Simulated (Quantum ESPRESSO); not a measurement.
# Magnetic state of LiAg3Ir2O6 from several starts, part 2 of 2

Does LiAg3Ir2O6 prefer parallel or opposed moments?

Quantum ESPRESSO 7.5; LDA; plane waves with GBRV 1.5 LDA potentials, no spin-orbit coupling.

So far, absolute magnetization (μB): step 2 (start 1: ferro ++) 1.07.

### Step 3. Start 2: antiferro +−

pw.in

```
&CONTROL
  calculation = 'scf'
  prefix = 'pwscf'
  outdir = './tmp'
  pseudo_dir = './pseudo'
  disk_io = 'nowf'
/
&SYSTEM
  ibrav = 0
  celldm(1) = 8
  nat = 12
  ntyp = 5
  ecutwfc = 40
  ecutrho = 280
  nbnd = 80
  occupations = 'smearing'
  smearing = 'fd'
  degauss = 0.00367493
  nspin = 2
  starting_magnetization(1) = 0
  starting_magnetization(2) = 0
  starting_magnetization(3) = 0.0667
  starting_magnetization(4) = -0.0667
  starting_magnetization(5) = 0
/
&ELECTRONS
  conv_thr = 2.4d-08
  electron_maxstep = 150
  mixing_beta = 0.3
/
ATOMIC_SPECIES
Li      6.9400 li_lda_v1.4.uspp.F.UPF
Ag    107.8682 ag_lda_v1.4.uspp.F.UPF
Ir1   192.2170 ir_lda_v1.2.uspp.F.UPF
Ir2   192.2170 ir_lda_v1.2.uspp.F.UPF
O      15.9990 o_lda_v1.2.uspp.F.UPF
CELL_PARAMETERS alat
   0.6244009439412   -1.0806989383086    0.0000000000000
   0.6244009439412    1.0806989383086    0.0000000000000
  -0.4250844905124    0.0000000000000    1.4761234907103
ATOMIC_POSITIONS crystal
Li      0.0000000000    0.0000000000    0.0000000000
Ag      0.1680000000    0.8320000000    0.5000000000
Ag      0.8320000000    0.1680000000    0.5000000000
Ag      0.5000000000    0.5000000000    0.5000000000
Ir1     0.6661000000    0.3339000000    0.0000000000
Ir2     0.3339000000    0.6661000000    0.0000000000
O       0.4050000000    0.4050000000    0.1900000000
O       0.5950000000    0.5950000000    0.8100000000
O       0.0630000000    0.7270000000    0.1660000000
O       0.2730000000    0.9370000000    0.8340000000
O       0.9370000000    0.2730000000    0.8340000000
O       0.7270000000    0.0630000000    0.1660000000
K_POINTS automatic
4 4 4 0 0 0
```

Started as:

```console
OMP_NUM_THREADS=1 mpirun -n 4 pw.x -nk 4 -in pw.in > pw.out
```

The program printed:

```text
[banner, memory and clock lines left out]
Program PWSCF v.7.5 starts

     Message from routine setup:
     using ibrav=0 with symmetry is DISCOURAGED, use correct ibrav instead

     bravais-lattice index     =            0
     lattice parameter (alat)  =       8.0000  a.u.
     unit-cell volume          =    1019.9783 (a.u.)^3
     number of atoms/cell      =           12
     number of atomic types    =            5
     number of electrons       =       126.00
     number of Kohn-Sham states=           80
     kinetic-energy cutoff     =      40.0000  Ry
     charge density cutoff     =     280.0000  Ry
     scf convergence threshold =      2.4E-08
     mixing beta               =       0.3000
     number of iterations used =            8  plain     mixing
     Exchange-correlation= SLA  PZ   NOGX NOGC
                           (   1   1   0   0   0   0   0)

     celldm(1)=   8.000000  celldm(2)=   0.000000  celldm(3)=   0.000000
     celldm(4)=   0.000000  celldm(5)=   0.000000  celldm(6)=   0.000000

     crystal axes: (cart. coord. in units of alat)
               a(1) = (   0.624401  -1.080699   0.000000 )
               a(2) = (   0.624401   1.080699   0.000000 )
               a(3) = (  -0.425084   0.000000   1.476123 )

     reciprocal axes: (cart. coord. in units 2 pi/alat)
               b(1) = (  0.800768 -0.462664  0.230600 )
               b(2) = (  0.800768  0.462664  0.230600 )
               b(3) = ( -0.000000  0.000000  0.677450 )

     PseudoPot. # 1 for Li read from file:
     li_lda_v1.4.uspp.F.UPF
     Pseudo is Ultrasoft, Zval =  3.0

     PseudoPot. # 2 for Ag read from file:
     ag_lda_v1.4.uspp.F.UPF
     Pseudo is Ultrasoft + core correction, Zval = 19.0

     PseudoPot. # 3 for Ir read from file:
     ir_lda_v1.2.uspp.F.UPF
     Pseudo is Ultrasoft + core correction, Zval = 15.0

     PseudoPot. # 4 for Ir read from file:
     ir_lda_v1.2.uspp.F.UPF
     Pseudo is Ultrasoft + core correction, Zval = 15.0

     PseudoPot. # 5 for O  read from file:
     o_lda_v1.2.uspp.F.UPF
     Pseudo is Ultrasoft + core correction, Zval =  6.0

     atomic species   valence    mass     pseudopotential
     Li                3.00     6.94000     Li( 1.00)
     Ag               19.00   107.86820     Ag( 1.00)
     Ir1              15.00   192.21700     Ir( 1.00)
     Ir2              15.00   192.21700     Ir( 1.00)
     O                 6.00    15.99900     O ( 1.00)

     Starting magnetic structure
     atomic species   magnetization
     Li              0.000
     Ag              0.000
     Ir1             0.067
     Ir2            -0.067
     O               0.000

      2 Sym. Ops. (no inversion) found

   Cartesian axes

     site n.     atom                  positions (alat units)
         1        Li     tau(   1) = (   0.0000000   0.0000000   0.0000000  )
         2        Ag     tau(   2) = (   0.4118587   0.7175841   0.7380617  )
         3        Ag     tau(   3) = (   0.4118587  -0.7175841   0.7380617  )
         4        Ag     tau(   4) = (   0.4118587   0.0000000   0.7380617  )
         5        Ir1    tau(   5) = (   0.6244009  -0.3590082   0.0000000  )
         6        Ir2    tau(   6) = (   0.6244009   0.3590082   0.0000000  )
         7        O      tau(   7) = (   0.4249987   0.0000000   0.2804635  )
         8        O      tau(   8) = (   0.3987187  -0.0000000   1.1956600  )
         9        O      tau(   9) = (   0.4227127   0.7175841   0.2450365  )
        10        O      tau(  10) = (   0.4010047   0.7175841   1.2310870  )
        11        O      tau(  11) = (   0.4010047  -0.7175841   1.2310870  )
        12        O      tau(  12) = (   0.4227127  -0.7175841   0.2450365  )

     number of k points=    24  Fermi-Dirac smearing, width (Ry)=  0.0037
                       cart. coord. in units 2pi/alat
        k(    1) = (   0.0000000   0.0000000   0.0000000), wk =   0.0156250
        k(    2) = (   0.0000000   0.0000000   0.1693625), wk =   0.0312500
        k(    3) = (   0.0000000   0.0000000  -0.3387250), wk =   0.0156250
        k(    4) = (   0.2001919   0.1156659   0.0576500), wk =   0.0625000
        k(    5) = (   0.2001919   0.1156659   0.2270125), wk =   0.0625000
        [... 19 further k-points ...]

     Dense  grid:    80675 G-vectors     FFT dimensions: (  54,  54,  72)

     Smooth grid:    34805 G-vectors     FFT dimensions: (  45,  45,  50)

     Check: negative core charge=   -0.000002
     Generating pointlists ...
     new r_m :   0.1989 (alat units)  1.5915 (a.u.) for type    1
     new r_m :   0.1888 (alat units)  1.5107 (a.u.) for type    2
     new r_m :   0.1975 (alat units)  1.5802 (a.u.) for type    3
     new r_m :   0.1975 (alat units)  1.5802 (a.u.) for type    4
     new r_m :   0.1888 (alat units)  1.5107 (a.u.) for type    5

     Initial potential from superposition of free atoms

     starting charge     123.0491, renormalised to     126.0000

     negative rho (up, down):  3.625E-01 3.625E-01
     Starting wfcs are   92 randomized atomic wfcs

     Self-consistent Calculation

     iteration #  1     ecut=    40.00 Ry     beta= 0.30
     Davidson diagonalization with overlap
     ethr =  1.00E-02,  avg # of iterations =  2.2

     negative rho (up, down):  3.343E-01 3.343E-01

     total energy              =   -1455.99304972 Ry
     estimated scf accuracy    <      11.65634930 Ry

     total magnetization       =     0.00 Bohr mag/cell
     absolute magnetization    =     0.51 Bohr mag/cell

     iteration #  2     ecut=    40.00 Ry     beta= 0.30
     Davidson diagonalization with overlap
     ethr =  9.25E-03,  avg # of iterations =  2.1

     negative rho (up, down):  3.255E-01 3.255E-01

     total energy              =   -1458.37879134 Ry
     estimated scf accuracy    <       1.21336667 Ry

     total magnetization       =    -0.00 Bohr mag/cell
     absolute magnetization    =     0.79 Bohr mag/cell

     [... further iterations left out ...]

     iteration # 18     ecut=    40.00 Ry     beta= 0.30
     Davidson diagonalization with overlap
     ethr =  2.25E-11,  avg # of iterations =  2.7

     negative rho (up, down):  3.147E-01 3.146E-01

     total energy              =   -1458.57813336 Ry
     estimated scf accuracy    <       0.00000004 Ry

     total magnetization       =     0.00 Bohr mag/cell
     absolute magnetization    =     0.00 Bohr mag/cell

     iteration # 19     ecut=    40.00 Ry     beta= 0.30
     Davidson diagonalization with overlap
     ethr =  2.25E-11,  avg # of iterations =  2.0

     negative rho (up, down):  3.147E-01 3.146E-01

     Magnetic moment per site  (integrated on atomic sphere of radius R)
     atom   1 (R=0.199)  charge=  2.1734  magn=  0.0000
     atom   2 (R=0.189)  charge= 14.7281  magn=  0.0000
     atom   3 (R=0.189)  charge= 14.7281  magn=  0.0000
     atom   4 (R=0.189)  charge= 14.7044  magn=  0.0000
     atom   5 (R=0.198)  charge=  9.8991  magn=  0.0002
     atom   6 (R=0.198)  charge=  9.8990  magn=  0.0001
     atom   7 (R=0.189)  charge=  5.2717  magn=  0.0000
     atom   8 (R=0.189)  charge=  5.2717  magn=  0.0000
     atom   9 (R=0.189)  charge=  5.2666  magn= -0.0000
     atom  10 (R=0.189)  charge=  5.2666  magn= -0.0000
     atom  11 (R=0.189)  charge=  5.2666  magn=  0.0001
     atom  12 (R=0.189)  charge=  5.2666  magn=  0.0001

     End of self-consistent calculation

     [... lines left out ...]
     the Fermi energy is    11.4999 ev

!    total energy              =   -1458.57813336 Ry
     estimated scf accuracy    <          9.1E-09 Ry
     smearing contrib. (-TS)   =      -0.00649780 Ry
     internal energy E=F+TS    =   -1458.57163556 Ry

     The total energy is F=E-TS. E is the sum of the following terms:
     one-electron contribution =    -608.46259491 Ry
     hartree contribution      =     366.87839353 Ry
     xc contribution           =    -231.85914618 Ry
     ewald contribution        =    -985.12828800 Ry

     total magnetization       =     0.00 Bohr mag/cell
     absolute magnetization    =     0.00 Bohr mag/cell

     convergence has been achieved in  19 iterations
```

Elapsed: 2.9 min, on 4 MPI ranks of Arm Neoverse V2, shared host; peak memory 1.2 GiB.

Spin moment in the atom's sphere by atom:

| atom | spin moment in the atom's sphere (μB) |
| --- | --- |
| Li1 | 0.0000 |
| Ag2 | 0.0000 |
| Ag3 | 0.0000 |
| Ag4 | 0.0000 |
| Ir5 | 0.0002 |
| Ir6 | 0.0001 |
| O7 | 0.0000 |
| O8 | 0.0000 |
| O9 | 0.0000 |
| O10 | 0.0000 |
| O11 | 0.0001 |
| O12 | 0.0001 |

Read from the output:

- smearing term TS: 0.08841 eV
- magnetization: 0 μB
- absolute magnetization: 0 μB
- final state: non-magnetic

Valence density in the bc plane of the conventional cell at fractional x = 0.000, with atoms of Li and Ag and Ir within 0.2 Å of it. It is the smooth field of the valence electrons, not physical close to the nuclei.

Values in e/Å³, 10 rows by 16 columns, each cell a mean:
```
 2  0  0  1  3  3  3  1  0  2  4  4  1  0  0  1
 0  0  2  1  1  1  1  1  2  1  1  1  1  2  1  0
 0  0  1  1  0  0  0  1  2  0  0  0  1  1  0  0
 0  0  1  1  0  0  0  1  2  0  0  0  1  2  1  0
 0  3 11  9  1  0  1  9 11  3  0  0  6 11  5  0
 0  2  9  7  1  0  1  7  9  2  0  0  5 10  4  0
 0  0  1  1  0  0  0  1  1  0  0  0  0  1  0  0
 0  0  1  1  0  0  0  1  2  1  0  0  1  1  1  0
 0  0  1  1  1  2  1  1  1  1  1  1  1  1  1  0
 5  0  0  1  4  1  4  1  0  2  2  4  1  0  0  2
```
Columns run along b (9.2 Å), rows up along c (6.5 Å), edges of the conventional cell, whose origin can differ from the input's. Atoms in or near the plane, at fractional coordinates: Li at (0.00, 0.00), Ag at (0.83, 0.50), Ag at (0.17, 0.50), Ag at (0.50, 0.50), Ir at (0.33, 0.00), Ir at (0.67, 0.00).

### Step 4. Energies of the orders

An order is kept where moments of 0.15 μB or more survive with the typed signs; meshes match where a doubled cell samples the same k points as the first cell.

Orders:

| start | final state | typed order kept | energy over the lowest (meV a seeded atom) | largest site moment (μB) | net moment (μB a cell of the first run) | mesh matched | CPU time (s) |
| --- | --- | --- | --- | --- | --- | --- | --- |
| ferro ++ | ferromagnetic | yes | 0 | 0.2479 | 1.007 | yes | 653.1 |
| antiferro +- | non-magnetic | no | 1.235 | 0 | 6.83e-4 | yes | 702.9 |

### Step 5. Summary of results

```
lowest state found    : ferromagnetic (from ferro ++)
largest site moment   : 0.248 μB
state without moments : 1.24 meV a seeded atom higher
```

At this level spin polarisation gains little. 1 start lost its moments. Only these 2 starts were compared; other wavevectors, canted and longer-period orders were not.

[Logs and program files are shortened in this print: banners, set-up blocks, solver, clock and traceback lines can be left out without a mark of their own.]

[Logs are printed without paths, hosts, clocks, repeated set-up lines and the standing remarks that a program may print on its own settings, such as how far it seeks lower states.]

[Hosts, paths, dates, database ids (printed as entryN), source tags and the programs' standing remarks are cut or masked in the printed files.]

[Where a cell is said to come from a database of computed structures, the database is the Materials Project.]
